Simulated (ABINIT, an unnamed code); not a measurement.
# B2O3 (Cmc2_1): G0W0 on several meshes in ABINIT, part 2 of 2

Wanted: mesh dependence and cost of G0W0 for B2O3 (Cmc2_1).

ABINIT 10.8.3; LDA and many-body steps on it, plane waves. Known limits of the many-body steps: not at the basis limit; coarse k mesh.

So far. Step 4 (3×3×2): The gap on the mesh goes from 8.48 eV to 11.30 eV, a correction of +2.82 eV. Step 5 (Empty states on the mesh, 3×3×4 mesh, 79 bands): On this mesh the gap is 8.480 eV.

## (7) 3×3×4

This step: G0W0 on LDA, plane waves, norm-conserving pseudopotentials.

Input file run.abi:

```
acell 3*1.0 Angstrom
rprim 
  3.908652957500 -2.309224812200 0.000000000000
  3.908652957500 2.309224812200 0.000000000000
  0.000000000000 0.000000000000 4.133428500000
ntypat 2
znucl 5 8
natom 10
typat 1 1 1 1 2 2 2 2 2 2
xred 
  0.324448730000 0.005559930000 0.432205470000
  0.675551270000 0.994440070000 0.932205470000
  0.005559930000 0.324448730000 0.932205470000
  0.994440070000 0.675551270000 0.432205470000
  0.245118930000 0.754881070000 0.499814370000
  0.754881070000 0.245118930000 0.999814370000
  0.660523020000 0.921122190000 0.581586350000
  0.339476980000 0.078877810000 0.081586350000
  0.921122190000 0.660523020000 0.081586350000
  0.078877810000 0.339476980000 0.581586350000
pp_dirpath "pseudos"
pseudos "B.upf, O.upf"
ecut 36
ngkpt 3 3 4
nshiftk 1
shiftk 0 0 0
kptopt 1
chksymbreak 0
istwfk *1
occopt 1
irdwfk 1
optdriver 4
nband 73
gwcalctyp 0
ecutsigx 36
symsigma 1
nkptgw 2
kptgw 
  0.0000000000 0.0000000000 0.5000000000
  0.0000000000 0.0000000000 0.0000000000
bdgw 
  23 26
  23 26
ecuteps 4.2
irdscr 1
ppmodel 1
indata_prefix "in"
outdata_prefix "out"
tmpdata_prefix "tmp"
```

Launch:

```sh
OMP_NUM_THREADS=1 mpirun -n 4 abinit run.abi > log
```

Numbers of over 12 decimals in the logs are rounded to 6 here.

What it wrote:

```text
.Version 10.8.3 of ABINIT. v10.8.2 released Aug 2026.

 Symmetries : space group Cm c 2_1 (# 36); Bravais oC (1-face-center ortho.)
[... echo of the input left out ...]
== DATASET  1 ==================================================================
-   mpi_nproc: 4, omp_nthreads: 1 (-1 if OMP is not activated)

--- !DatasetInfo
iteration_state: {dtset: 1, }
dimensions: {natom: 10, nkpt: 12, mband: 73, nsppol: 1, nspinor: 1, nspden: 1, mpw: 5220, }
cutoff_energies: {ecut:  36.0, pawecutdg:  -1.0, }
electrons: {nelect:   4.80000000E+01, charge:   0.00000000E+00, occopt:   1.00000000E+00, tsmear:   1.00000000E-02, }

 SIGMA: Calculation of the GW corrections

 Based on a program developped by R.W. Godby, V. Olevano, G. Onida, and L. Reining.
 Incorporated in ABINIT by V. Olevano, G.-M. Rignanese, and M. Torrent.
.Using double precision arithmetic ; gwpc =  8

[... cell and pseudopotentials left out ...]
--------------------------------------------------------------------------------

 ==== K-mesh for the wavefunctions ====
 Number of points in the irreducible wedge :    12
[... list of points left out ...]
 Together with  4 symmetry operations and time-reversal symmetry
 yields    36 points in the full Brillouin Zone.

 ==== Q-mesh for screening function ====
 Number of points in the irreducible wedge :    12
[... list of points left out ...]
 Together with  4 symmetry operations and time-reversal symmetry
 yields    36 points in the full Brillouin Zone.

 vcoul_init : cutoff-mode = AUXILIARY_FUNCTION
 q-points for optical limit:   1
     1)      0.000010    0.000020    0.000030
 setmesh: FFT mesh size selected  =    54x   54x   48
          total number of points  =       139968

 Number of electrons calculated from density =   48.0000; Expected =   48.0000
[...]
number of omega for Sigma on real axis              0
 max omega for Sigma on real axis  [eV]           0.00
 zcut for avoiding poles [eV]                     0.10

 EPSILON^-1 parameters (SCR file):
 dimension of the eps^-1 matrix on file            201
 dimension of the eps^-1 matrix used               201
 number of plane-waves for wavefunctions          5217
 number of bands                                    73
 number of q-points in IBZ                          12
 number of frequencies                               2
 number of real frequencies                          1
 number of imag frequencies                          1

 matrix elements of self-energy operator (all in [eV])

 Perturbative Calculation

--- !SelfEnergy_ee
iteration_state: {dtset: 1, }
kpoint     : [   0.000,    0.000,    0.500, ]
spin       : 1
KS_gap     :    8.902
QP_gap     :   12.314
Delta_QP_KS:    3.412
data: !SigmaeeData |
     Band     E0 <VxcDFT>   SigX SigC(E0)      Z dSigC/dE  Sig(E)    E-E0       E
       23   2.829 -20.333 -26.388   4.882   0.826  -0.211 -21.302  -0.968   1.861
       24   2.829 -20.333 -26.388   4.882   0.826  -0.211 -21.302  -0.968   1.861
       25  11.732 -14.103  -7.545  -3.723   0.862  -0.160 -11.660   2.443  14.175
[...]
--- !SelfEnergy_ee
iteration_state: {dtset: 1, }
kpoint     : [   0.000,    0.000,    0.000, ]
spin       : 1
KS_gap     :    8.726
QP_gap     :   11.555
Delta_QP_KS:    2.829
data: !SigmaeeData |
     Band     E0 <VxcDFT>   SigX SigC(E0)      Z dSigC/dE  Sig(E)    E-E0       E
[...]
25  11.310 -12.945  -7.415  -3.374   0.870  -0.150 -11.069   1.876  13.186
       26  11.836 -13.185  -6.778  -3.463   0.866  -0.155 -10.636   2.549  14.385

== END DATASET(S) ==============================================================
================================================================================

 -outvars: echo values of variables after computation  --------
           etotal      0.0000000000E+00
            nband          73
             nkpt          12
          spgroup          36
 [... the other variables as echoed above ...]

 Calculation completed.
```

Numbers from this step:

```yaml
g0w0_gap_on_the_points_computed: 11.32 eV
starting_gap_on_the_mesh: 8.480 eV
k_of_the_valence_top: 0, 0, 0.5
k_of_the_conduction_bottom: 0, 0, 0
z_at_the_valence_top: 0.826
z_at_the_conduction_bottom: 0.87
least_direct_g0w0_gap_on_the_computed_points: 11.56 eV
```

Against G0W0 in ABINIT (3×3×2 mesh, 73 bands, screening to 114.3 eV, Godby-Needs plasmon pole), the gap moves by +0.020 eV.

## (8) The runs together

```tsv
run	mesh	bands	screening cutoff (eV)	DFT gap (eV)	gap on the mesh (eV)	direct (eV)	ε∞ used
3×3×2	3×3×2	73	114.3	8.480	11.305	11.530	2.92
3×3×4	3×3×4	73	114.3	8.480	11.325	11.556	2.92
```

## (9) Summary of results

```
3×3×2        : 11.305 eV
3×3×4        : 11.325 eV
known limits : not at the basis limit; coarse k mesh
```

In words: 3×3×4: +0.020 eV against 3×3×2. Bands and cutoff are finite, so the gap is not at the basis limit. The miss can reach some tenths of an eV and take either sign; the mesh is an error of its own. In the G0W0 runs levels were corrected at 2 k points alone, so a gap called «on the mesh» is the least over those, and an edge elsewhere would be missed. The 3×3×2 mesh is coarse for this cell, which bears on the long-range parts of exchange and screening.

[Paths, hosts, dates, memory and timing lines, banners, echoed tables and standing remarks are left out of the program output.]

[Logs are printed without paths, hosts, clocks, repeated set-up lines and the standing remarks that a program may print on its own settings, such as how far it seeks lower states.]

[Runs of the session that timed out or met a known fault of the program may be left out.]

[Hosts, paths, dates, database ids (printed as entryN), source tags and the programs' standing remarks are cut or masked in the printed files.]

[G0W0 gaps are taken among the corrected bands and points alone; a level outside them can change the order at an edge.]

[Where the unnamed code stands beside ABINIT at settings called matched, ABINIT's density can come from a denser mesh and the files from another edition; pairs whose starting gaps differed by over 0.03 eV were left out, so agreement reads better than it is.]
